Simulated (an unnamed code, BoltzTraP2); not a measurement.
# Strain and the band edges of LuF3

Aim: how do the band edges of LuF3 move and split under small strains? The cell was relaxed beforehand at this level; its volume lies 0.8 % under that of the starting entry.

Method: DFT LDA, scalar-relativistic, plane waves, PAW, in the unnamed code.

## 1. The structure

It takes space group P-3m1 (No. 164, trigonal). Conventional cell: a = 3.799 Å, b = 3.799 Å, c = 4.211 Å, α = 90.00°, β = 90.00°, γ = 120.00°. Nearest to Lu lie 8 F at 2.11 to 2.24 Å. F has 3 Lu at 2.24 Å nearest. Nearest to F lie 2 Lu at 2.11 Å. Farther neighbours and most contacts between anions are not listed.

## 2. Tight relaxation

The runs that follow take small differences, which need a base closer to rest than an ordinary relaxation gives.

Input file input.yaml:

```yaml
crystal:
  lattice:
    - [3.7986809333, 0.0, 0.0]
    - [-1.8993404666, 3.2897541891, 0.0]
    - [0.0, 0.0, 4.210888372]
  atoms:
    - { symbol: Lu, position: [0.0, 0.0, 0.5] }
    - { symbol: F, position: [0.3333333333, 0.6666666667, 0.6124557621] }
    - { symbol: F, position: [0.6666666667, 0.3333333333, 0.3875442379] }
    - { symbol: F, position: [0.0, 0.0, 0.0] }
kpoints:
  mp_grid: { grid: [9, 9, 6] }
hamiltonian:
  xc: lda
scf:
  occupations: { method: fixed }
output:
  forces: true
  stress: true
  eigenvalues: true
relax:
  adjacent_minimum: "off"
  f_tol: 0.001
  max_steps: 60
  cell: { stress_tol: 0.01 }
```

The run is started by

```bash
$ dft run input.yaml --threads 2 --pin off --max-ram 5120MiB --backend cpu --events-out ev --progress --plain --runs-dir out
```

Numbers of over 12 decimals in the logs are rounded to 6 here.

What it wrote:

```text
Engine: dft, aarch64-unknown-linux-gnu
Pseudopotentials: kind: paw
Pseudopotential: Lu, paw, valence charge 25, recommended cutoff 420 eV (normal), Lu.paw
Pseudopotential: F, paw, valence charge 7, recommended cutoff 420 eV (normal), F.paw
Functional definition: SPW92
  exchange = slater_x
  correlation = pw_c
Crystal: 4 atoms, lattice volume = 52.622 Å³
Basis set: ecut = 420 eV, 1011 PW (Γ)
[...]
cell:  # Å, volume = 52.6223 Å³
    - [3.798681, -2.8867415530309388e-11, 0.0]
    - [-1.899340, 3.289754, 0.0]
    - [0.0, 0.0, 4.210888372]
  atoms:
    - { symbol: Lu, position: [0.0, 0.0, 0.500000] }
    - { symbol: F, position: [0.333333, 0.666667, 0.6124557621] }
    - { symbol: F, position: [0.666667, 0.333333, 0.3875442379] }
    - { symbol: F, position: [0.0, 0.0, 0.0] }
[key lines of the parts left out:]
SCF converged after 8 iterations
Free energy (F): -16882.065761 eV
Fermi energy:    6.031524 eV
P = ⅓ Tr σ = -0.0068 GPa (-0.068 kbar)
```

The job ended after 6.2 s (2 threads of Arm Neoverse V2, shared host; peak memory 0.37 GiB).

Little changed from the start: no atom moved by 0.005 Å and no cell edge by 0.1 %.

This step gave:

```yaml
free_energy: -16882.0658 eV
pressure: -0.006815 GPa
energy_per_atom: -4220.5164 eV
volume_per_atom: 13.16 Å³
vbm_k: 0.3333, 0.3333, 0
cbm_k: 0, 0, 0
gap_on_the_ground_state_mesh: 6.445 eV
direct_gap_on_the_ground_state_mesh: 6.617 eV
```

## 3. Curvature at the band edges

The curvature is taken from levels at small steps around each extremum, in 13 directions and at two step lengths.

input.yaml, the sections that differ from step 2:

```yaml
scf:
  occupations: { method: gaussian, width: 0.01 }
  n_extra_bands: 10
output:
  eigenvalues: true
  eigenstates:
    kpoints:
      - [0.0, 0.0, 0.0]
      - [0.004836631, -0.002418315, 0.0]
      - [0.0, 0.004188645, 0.0]
      - [0.0, 0.0, 0.00536147]
      - [0.003420014, 0.001251812, 0.0]
      - [0.003420014, -0.004671827, 0.0]
      - [0.003420014, -0.001710007, 0.003791132]
      - [0.003420014, -0.001710007, -0.003791132]
      [... 204 more points cut here ...]
checkpoint:
  read: start.run
  write: ck
  compress: false
  write_wavefunctions: false
  write_every: 100000
# crystal, kpoints, hamiltonian: as in step 2
# relax: removed
```

What it wrote:

```text
[...]
Crystal: 4 atoms, lattice volume = 52.622 Å³
Basis set: ecut = 420 eV, 1011 PW (Γ)
Bands: 33, of which v1, the nominal top of the filled ones, is band 23 counted from 1 (22 counted from 0)
Symmetry: 12 space group operations
[...]
k-points: 62 of 486
[...]
--- Band table (eV; the first three rows and the last of 62) ---
  k-point 0: bands = [... 19 lower, 5.2483, 5.6474, 5.6474, 5.8591, 12.4763, 13.7251, 13.7251, 16.8464, ... 6 higher]
  k-point 1: bands = [... 19 lower, 5.2359, 5.5730, 5.5730, 5.6155, 12.8869, 13.9723, 13.9723, 17.1498, ... 6 higher]
  k-point 2: bands = [... 19 lower, 5.2106, 5.3438, 5.4603, 5.4603, 13.8943, 14.4738, 14.4738, 16.5477, ... 6 higher]
  k-point 61: bands = [... 19 lower, 5.1526, 5.2369, 5.2369, 5.7576, 14.3235, 14.3235, 15.6671, 15.6671, ... 6 higher]
[key lines of the parts left out:]
SCF converged after 2 iterations
Free energy (F): -16882.065761 eV
Fermi energy:    9.253921 eV
```

The job ended after 7.4 s (2 threads; peak memory 0.4 GiB; 14 s of CPU time).

Numbers from this step:

```
gap                             : 6.445 eV
least direct gap at the extrema : 6.617 eV
```

Principal masses from central differences at 0.008 and 0.03 1/Å; none where several bands meet, where no mass tensor could be fitted or where the gap at the point is too small for a parabola. Band extrema:

```
      band  point      k1      k2  k3  valleys in the zone  degeneracy  E - E_VBM (eV)  direct gap there (eV)  m1 (m_e)  m2 (m_e)  m3 (m_e)  DOS mass of one valley (m_e)  conductivity mass (m_e)  non-parabolicity (1/eV)
conduction      Γ       0       0   0                    1           1           6.445                  6.617     0.503     0.503     0.533                         0.513                    0.513                        -
conduction      M       0    -0.5   0                    3           1           7.208                  7.311     0.869      2.03      2.35                          1.61                     1.45                        -
   valence      K  0.3333  0.3333   0                    2           1               0                  7.466       1.1      2.56      2.57                          1.93                     1.77                        -
   valence      M       0    -0.5   0                    3           1         -0.1031                  7.311         -         -         -                             -                        -                        -
```

The refined gap is 6.445 eV, within a few meV of the value on the ground-state mesh. Spin–orbit coupling is left out, and with these heavy atoms it can move the edges and change the masses.

## 4. Strained cell: uniform, +0.5 %

Uniform scaling of the cell gives the volume potentials and the stiffness against it.

The cell differs from the one that the last finished run ended in (a 3.799 → 3.818 Å, b 3.799 → 3.818 Å, c 4.211 → 4.232 Å).

Input file input.yaml:

```yaml
crystal:
  lattice:
    - [3.817674338, 0.0, 0.0]
    - [-1.908837169, 3.3062029601, 0.0]
    - [0.0, 0.0, 4.2319428139]
  atoms:
    - { symbol: Lu, position: [0.0, 0.0, 0.5] }
    - { symbol: F, position: [0.3333333333, 0.6666666667, 0.6124557621] }
    - { symbol: F, position: [0.6666666667, 0.3333333333, 0.3875442379] }
    - { symbol: F, position: [0.0, 0.0, 0.0] }
kpoints:
  mp_grid: { grid: [6, 6, 4] }
hamiltonian:
  xc: lda
scf:
  occupations: { method: gaussian, width: 0.01 }
  n_extra_bands: 7
output:
  forces: true
  stress: true
  eigenvalues: true
  eigenstates: { kpoints: [[0.0, 0.0, 0.0], [0.333333333, 0.333333333, 0.0]] }
  write_potential: true
  volumetric_format: npy
relax:
  adjacent_minimum: "off"
  f_tol: 0.002
  max_steps: 30
```

What it wrote:

```text
[...]
k-point 23: bands = [... 19 lower, 4.8907, 4.9807, 4.9807, 5.5202, 14.0764, 14.0764, 15.3483, 15.3483, ... 3 higher]
--- Relaxed structure (3 steps of the walk, 3 accepted, 0 SCFs on fresh bases) ---
  F+E_penalty+E_count = -16882.06167172 eV   max|allowed force component| = 5.362e-4 eV/Å
  atoms:
    - { symbol: Lu, position: [0, 0, 0.5] }
    - { symbol: F, position: [0.333333, 0.666667, 0.608380] }
    - { symbol: F, position: [0.666667, 0.333333, 0.391620] }
    - { symbol: F, position: [0, 0, 0.0] }
[key lines of the parts left out:]
SCF converged after 6 iterations
Free energy (F): -16882.061672 eV
Fermi energy:    8.990297 eV
P = ⅓ Tr σ = -1.5190 GPa (-15.190 kbar)
```

Elapsed: 4.4 s, on 2 threads; peak memory 0.33 GiB; 8.3 s of CPU time.

Relaxation path:

```
step  energy less that of the first step (eV)  largest force component (eV/Å)
   1                                   0.0000                          0.0635
   2                                  -0.0010                          0.0195
   3                                  -0.0011                          0.0005
```

Forces are held to the 12 operations that the run works with; a distortion that breaks them can't arise in this run.

The atoms that moved most (Å):

```
atom     dx     dy      dz  length
  F3  0.000  0.000   0.017   0.017
  F2  0.000  0.000  -0.017   0.017
```

The relaxed structure:

```xyz
4
Lattice="3.8177 0.0000 0.0000 -1.9088 3.3062 0.0000 0.0000 0.0000 4.2319" Properties=species:S:1:pos:R:3 pbc="T T T"
Lu    0.0000    0.0000    2.1160
F     0.0000    2.2041    2.5746
F     1.9088    1.1021    1.6573
F     0.0000    0.0000    0.0000
```

A gap read on the k-mesh alone can miss the band edges.

From the run's Fermi level; bands 1 to 23 are filled. Levels at the listed points:

```
    k1      k2  k3  band 21 (eV)  band 22 (eV)  band 23 (eV)  band 24 (eV)  band 25 (eV)  band 26 (eV)
     0       0   0        -3.591        -3.591        -3.399         3.219         4.501         4.501
0.3333  0.3333   0        -3.745        -3.745        -3.219          4.28          4.28         5.868
```

The pressure is -1.52 GPa.

## 5. Strained cell: uniform, -0.5 %

The same strain reversed: the difference of the two runs gives the linear term.

The cell differs from the one that the last finished run ended in (a 3.818 → 3.780 Å, b 3.818 → 3.780 Å, c 4.232 → 4.190 Å).

Edit input.yaml of step 4 so:

```diff
@@ -2,5 +2,5 @@
   lattice:
-    - [3.817674338, 0.0, 0.0]
-    - [-1.908837169, 3.3062029601, 0.0]
-    - [0.0, 0.0, 4.2319428139]
+    - [3.7796875286, 0.0, 0.0]
+    - [-1.8898437643, 3.2733054182, 0.0]
+    - [0.0, 0.0, 4.1898339301]
   atoms:
```

What it wrote:

```text
[...]
Crystal: 4 atoms, lattice volume = 51.837 Å³
Basis set: ecut = 420 eV, 1011 PW (Γ)
Bands: 30, of which v1, the nominal top of the filled ones, is band 23 counted from 1 (22 counted from 0)
Symmetry: 12 space group operations
[...]
k-points: 24 of 144
[...]
--- Relaxed structure (3 steps of the walk, 3 accepted, 0 SCFs on fresh bases) ---
  F+E_penalty+E_count = -16882.06154978 eV   max|allowed force component| = 7.451e-4 eV/Å
  atoms:
    - { symbol: Lu, position: [0, 0, 0.5] }
    - { symbol: F, position: [0.333333, 0.666667, 0.616550] }
    - { symbol: F, position: [0.666667, 0.333333, 0.383450] }
    - { symbol: F, position: [0, 0, -1.0350788986613868e-19] }
[key lines of the parts left out:]
SCF converged after 6 iterations
Free energy (F): -16882.061550 eV
Fermi energy:    9.523360 eV
P = ⅓ Tr σ = 1.6138 GPa (16.138 kbar)
```

Elapsed: 4.5 s, on 2 threads; peak memory 0.32 GiB.

Relaxation path:

```
step  energy less that of the first step (eV)  largest force component (eV/Å)
   1                                   0.0000                          0.0670
   2                                  -0.0010                          0.0228
   3                                  -0.0011                          0.0007
```

Forces are held to the 12 operations that the run works with; a distortion that breaks them can't arise in this run.

The atoms that moved most (Å):

```
atom     dx     dy      dz  length
  F2  0.000  0.000   0.017   0.017
  F3  0.000  0.000  -0.017   0.017
```

The relaxed structure:

```xyz
4
Lattice="3.7797 0.0000 0.0000 -1.8898 3.2733 0.0000 0.0000 0.0000 4.1898" Properties=species:S:1:pos:R:3 pbc="T T T"
Lu    0.0000    0.0000    2.0949
F     0.0000    2.1822    2.5832
F     1.8898    1.0911    1.6066
F     0.0000    0.0000    0.0000
```

From the run's Fermi level; bands 1 to 23 are filled. Levels at the listed points:

```
    k1      k2  k3  band 21 (eV)  band 22 (eV)  band 23 (eV)  band 24 (eV)  band 25 (eV)  band 26 (eV)
     0       0   0        -3.622        -3.622        -3.391         3.224         4.439         4.439
0.3333  0.3333   0        -3.766        -3.766        -3.224         4.203         4.203          5.93
```

The pressure is 1.61 GPa.

## 6. Strained cell: along x, +0.5 %

A stretch along x gives the potentials and stresses for that axis.

The cell differs from the one that the last finished run ended in (a 3.780 → 3.818 Å, b 3.780 → 3.803 Å, c 4.190 → 4.211 Å).

Edit input.yaml of step 5 so:

```diff
@@ -2,5 +2,5 @@
   lattice:
-    - [3.7796875286, 0.0, 0.0]
-    - [-1.8898437643, 3.2733054182, 0.0]
-    - [0.0, 0.0, 4.1898339301]
+    - [3.817674338, 0.0, 0.0]
+    - [-1.908837169, 3.2897541891, 0.0]
+    - [0.0, 0.0, 4.210888372]
   atoms:
```

What it wrote:

```text
[...]
Crystal: 4 atoms, lattice volume = 52.885 Å³
Basis set: ecut = 420 eV, 1019 PW (Γ)
Bands: 30, of which v1, the nominal top of the filled ones, is band 23 counted from 1 (22 counted from 0)
Symmetry: 4 space group operations
[...]
k-points: 47 of 144
[...]
--- Relaxed structure (3 steps of the walk, 3 accepted, 0 SCFs on fresh bases) ---
  F+E_penalty+E_count = -16882.06461830 eV   max|allowed force component| = 2.947e-4 eV/Å
  atoms:
    - { symbol: Lu, position: [0.0, 0.0, 0.500000] }
    - { symbol: F, position: [0.333346, 0.666693, 0.610705] }
    - { symbol: F, position: [0.666654, 0.333307, 0.389295] }
    - { symbol: F, position: [0.0, 0.0, 0.0] }
[key lines of the parts left out:]
SCF converged after 6 iterations
Free energy (F): -16882.064618 eV
Fermi energy:    9.167556 eV
P = ⅓ Tr σ = -0.4433 GPa (-4.433 kbar)
```

It took 7.7 s on 2 threads; peak memory 0.36 GiB; 15 s of CPU time.

Step by step:

```
step  energy less that of the first step (eV)  largest force component (eV/Å)
   1                                   0.0000                          0.0275
   2                                  -0.0002                          0.0088
   3                                  -0.0002                          0.0003
```

The run keeps the 4 symmetry operations that it works with, so distortions that break them were not tested.

Final coordinates:

```cif
data_structure
_symmetry_space_group_name_H-M 'P 1'
_symmetry_Int_Tables_number 1
_cell_length_a 3.8177
_cell_length_b 3.8034
_cell_length_c 4.2109
_cell_angle_alpha 90.000
_cell_angle_beta 90.000
_cell_angle_gamma 120.124
_cell_volume 52.89
loop_
_atom_site_label
_atom_site_type_symbol
_atom_site_fract_x
_atom_site_fract_y
_atom_site_fract_z
_atom_site_occupancy
Lu1 Lu 0.00000 0.00000 0.50000 1
F2 F 0.33335 0.66669 0.61070 1
F3 F 0.66665 0.33331 0.38930 1
F4 F 0.00000 0.00000 0.00000 1
```

From the run's Fermi level; bands 1 to 23 are filled. Levels at the listed points:

```
    k1      k2  k3  band 21 (eV)  band 22 (eV)  band 23 (eV)  band 24 (eV)  band 25 (eV)  band 26 (eV)
     0       0   0        -3.603        -3.596        -3.391         3.217         4.475         4.491
0.3333  0.3333   0        -3.754        -3.749        -3.217         4.252         4.263         5.856
```

First to last step the energy falls by 0.000 eV; the largest move, 0.007 Å, is that of F3 and 1 other atom alike.

## 7. Strained cell: along x, -0.5 %

The opposite sign, so that central differences cancel the even orders.

The cell differs from the one that the last finished run ended in (a 3.818 → 3.780 Å, b 3.803 → 3.794 Å, γ 120.1 → 119.9°).

Edit input.yaml of step 6 so:

```diff
@@ -2,4 +2,4 @@
   lattice:
-    - [3.817674338, 0.0, 0.0]
-    - [-1.908837169, 3.2897541891, 0.0]
+    - [3.7796875286, 0.0, 0.0]
+    - [-1.8898437643, 3.2897541891, 0.0]
     - [0.0, 0.0, 4.210888372]
```

What it wrote:

```text
[...]
Crystal: 4 atoms, lattice volume = 52.359 Å³
Basis set: ecut = 420 eV, 1011 PW (Γ)
Bands: 30, of which v1, the nominal top of the filled ones, is band 23 counted from 1 (22 counted from 0)
Symmetry: 4 space group operations
[...]
k-points: 47 of 144
[...]
--- Relaxed structure (3 steps of the walk, 3 accepted, 0 SCFs on fresh bases) ---
  F+E_penalty+E_count = -16882.06464286 eV   max|allowed force component| = 2.857e-4 eV/Å
  atoms:
    - { symbol: Lu, position: [0.0, 0.0, 0.500000] }
    - { symbol: F, position: [0.333299, 0.666597, 0.614219] }
    - { symbol: F, position: [0.666701, 0.333403, 0.385781] }
    - { symbol: F, position: [0.0, 0.0, 0.0] }
[key lines of the parts left out:]
SCF converged after 6 iterations
Free energy (F): -16882.064643 eV
Fermi energy:    9.341101 eV
P = ⅓ Tr σ = 0.4549 GPa (4.549 kbar)
```

The job ended after 8 s (2 threads; peak memory 0.35 GiB).

The steps of the relaxation:

```
step  energy less that of the first step (eV)  largest force component (eV/Å)
   1                                   0.0000                          0.0286
   2                                  -0.0002                          0.0094
   3                                  -0.0002                          0.0003
```

The run keeps the 4 symmetry operations that it works with, so distortions that break them were not tested.

Final coordinates:

```
Lu F
1.0
     3.77969    0.00000    0.00000
    -1.88984    3.28975    0.00000
     0.00000    0.00000    4.21089
Lu F
1 3
Cartesian
  0.0000 0.0000 2.1054
  0.0000 2.1929 2.5864
  1.8898 1.0968 1.6245
  0.0000 0.0000 0.0000
```

From the run's Fermi level; bands 1 to 23 are filled. Levels at the listed points:

```
    k1      k2  k3  band 21 (eV)  band 22 (eV)  band 23 (eV)  band 24 (eV)  band 25 (eV)  band 26 (eV)
     0       0   0        -3.616         -3.61        -3.398         3.227         4.451         4.467
0.3333  0.3333   0        -3.762        -3.758        -3.227         4.222         4.235         5.894
```

First to last step the energy falls by 0.000 eV; the largest move, 0.007 Å, is that of F2 and 1 other atom alike.

## 8. Strained cell: along z, +0.5 %

A stretch along z gives the potentials and stresses for that axis.

The cell differs from the one that the last finished run ended in (a 3.780 → 3.799 Å, c 4.211 → 4.232 Å; other edges change by under 0.2 %).

Edit input.yaml of step 7 so:

```diff
@@ -2,5 +2,5 @@
   lattice:
-    - [3.7796875286, 0.0, 0.0]
-    - [-1.8898437643, 3.2897541891, 0.0]
-    - [0.0, 0.0, 4.210888372]
+    - [3.7986809333, 0.0, 0.0]
+    - [-1.8993404666, 3.2897541891, 0.0]
+    - [0.0, 0.0, 4.2319428139]
   atoms:
```

What it wrote:

```text
[...]
Crystal: 4 atoms, lattice volume = 52.885 Å³
Basis set: ecut = 420 eV, 1011 PW (Γ)
Bands: 30, of which v1, the nominal top of the filled ones, is band 23 counted from 1 (22 counted from 0)
Symmetry: 12 space group operations
[...]
k-points: 24 of 144
[...]
k-point 23: bands = [... 19 lower, 5.0527, 5.1434, 5.1434, 5.6627, 14.2198, 14.2198, 15.5648, 15.5648, ... 3 higher]
--- Relaxed structure (3 steps of the walk, 3 accepted, 0 SCFs on fresh bases) ---
  F+E_penalty+E_count = -16882.06416467 eV   max|allowed force component| = 7.949e-6 eV/Å
  atoms:
    - { symbol: Lu, position: [0, 0, 0.500000] }
    - { symbol: F, position: [0.333333, 0.666667, 0.611887] }
    - { symbol: F, position: [0.666667, 0.333333, 0.388113] }
    - { symbol: F, position: [0, 0, 0] }
[key lines of the parts left out:]
SCF converged after 4 iterations
Free energy (F): -16882.064165 eV
Fermi energy:    9.161262 eV
P = ⅓ Tr σ = -0.6526 GPa (-6.526 kbar)
```

The job ended after 4 s (2 threads; peak memory 0.32 GiB; 7.5 s of CPU time).

From the run's Fermi level; bands 1 to 23 are filled. Levels at the listed points:

```
    k1      k2  k3  band 21 (eV)  band 22 (eV)  band 23 (eV)  band 24 (eV)  band 25 (eV)  band 26 (eV)
     0       0   0        -3.603        -3.603        -3.406         3.229         4.478         4.478
0.3333  0.3333   0        -3.753        -3.753        -3.229         4.253         4.253         5.907
```

[end of part 1 of 2]

[Launcher and loader lines and one remark on files are left out of these logs.]

[Logs are printed without paths, hosts, clocks, repeated set-up lines and the standing remarks that a program may print on its own settings, such as how far it seeks lower states.]

[Hosts, paths, dates, database ids (printed as entryN), source tags and the programs' standing remarks are cut or masked in the printed files.]
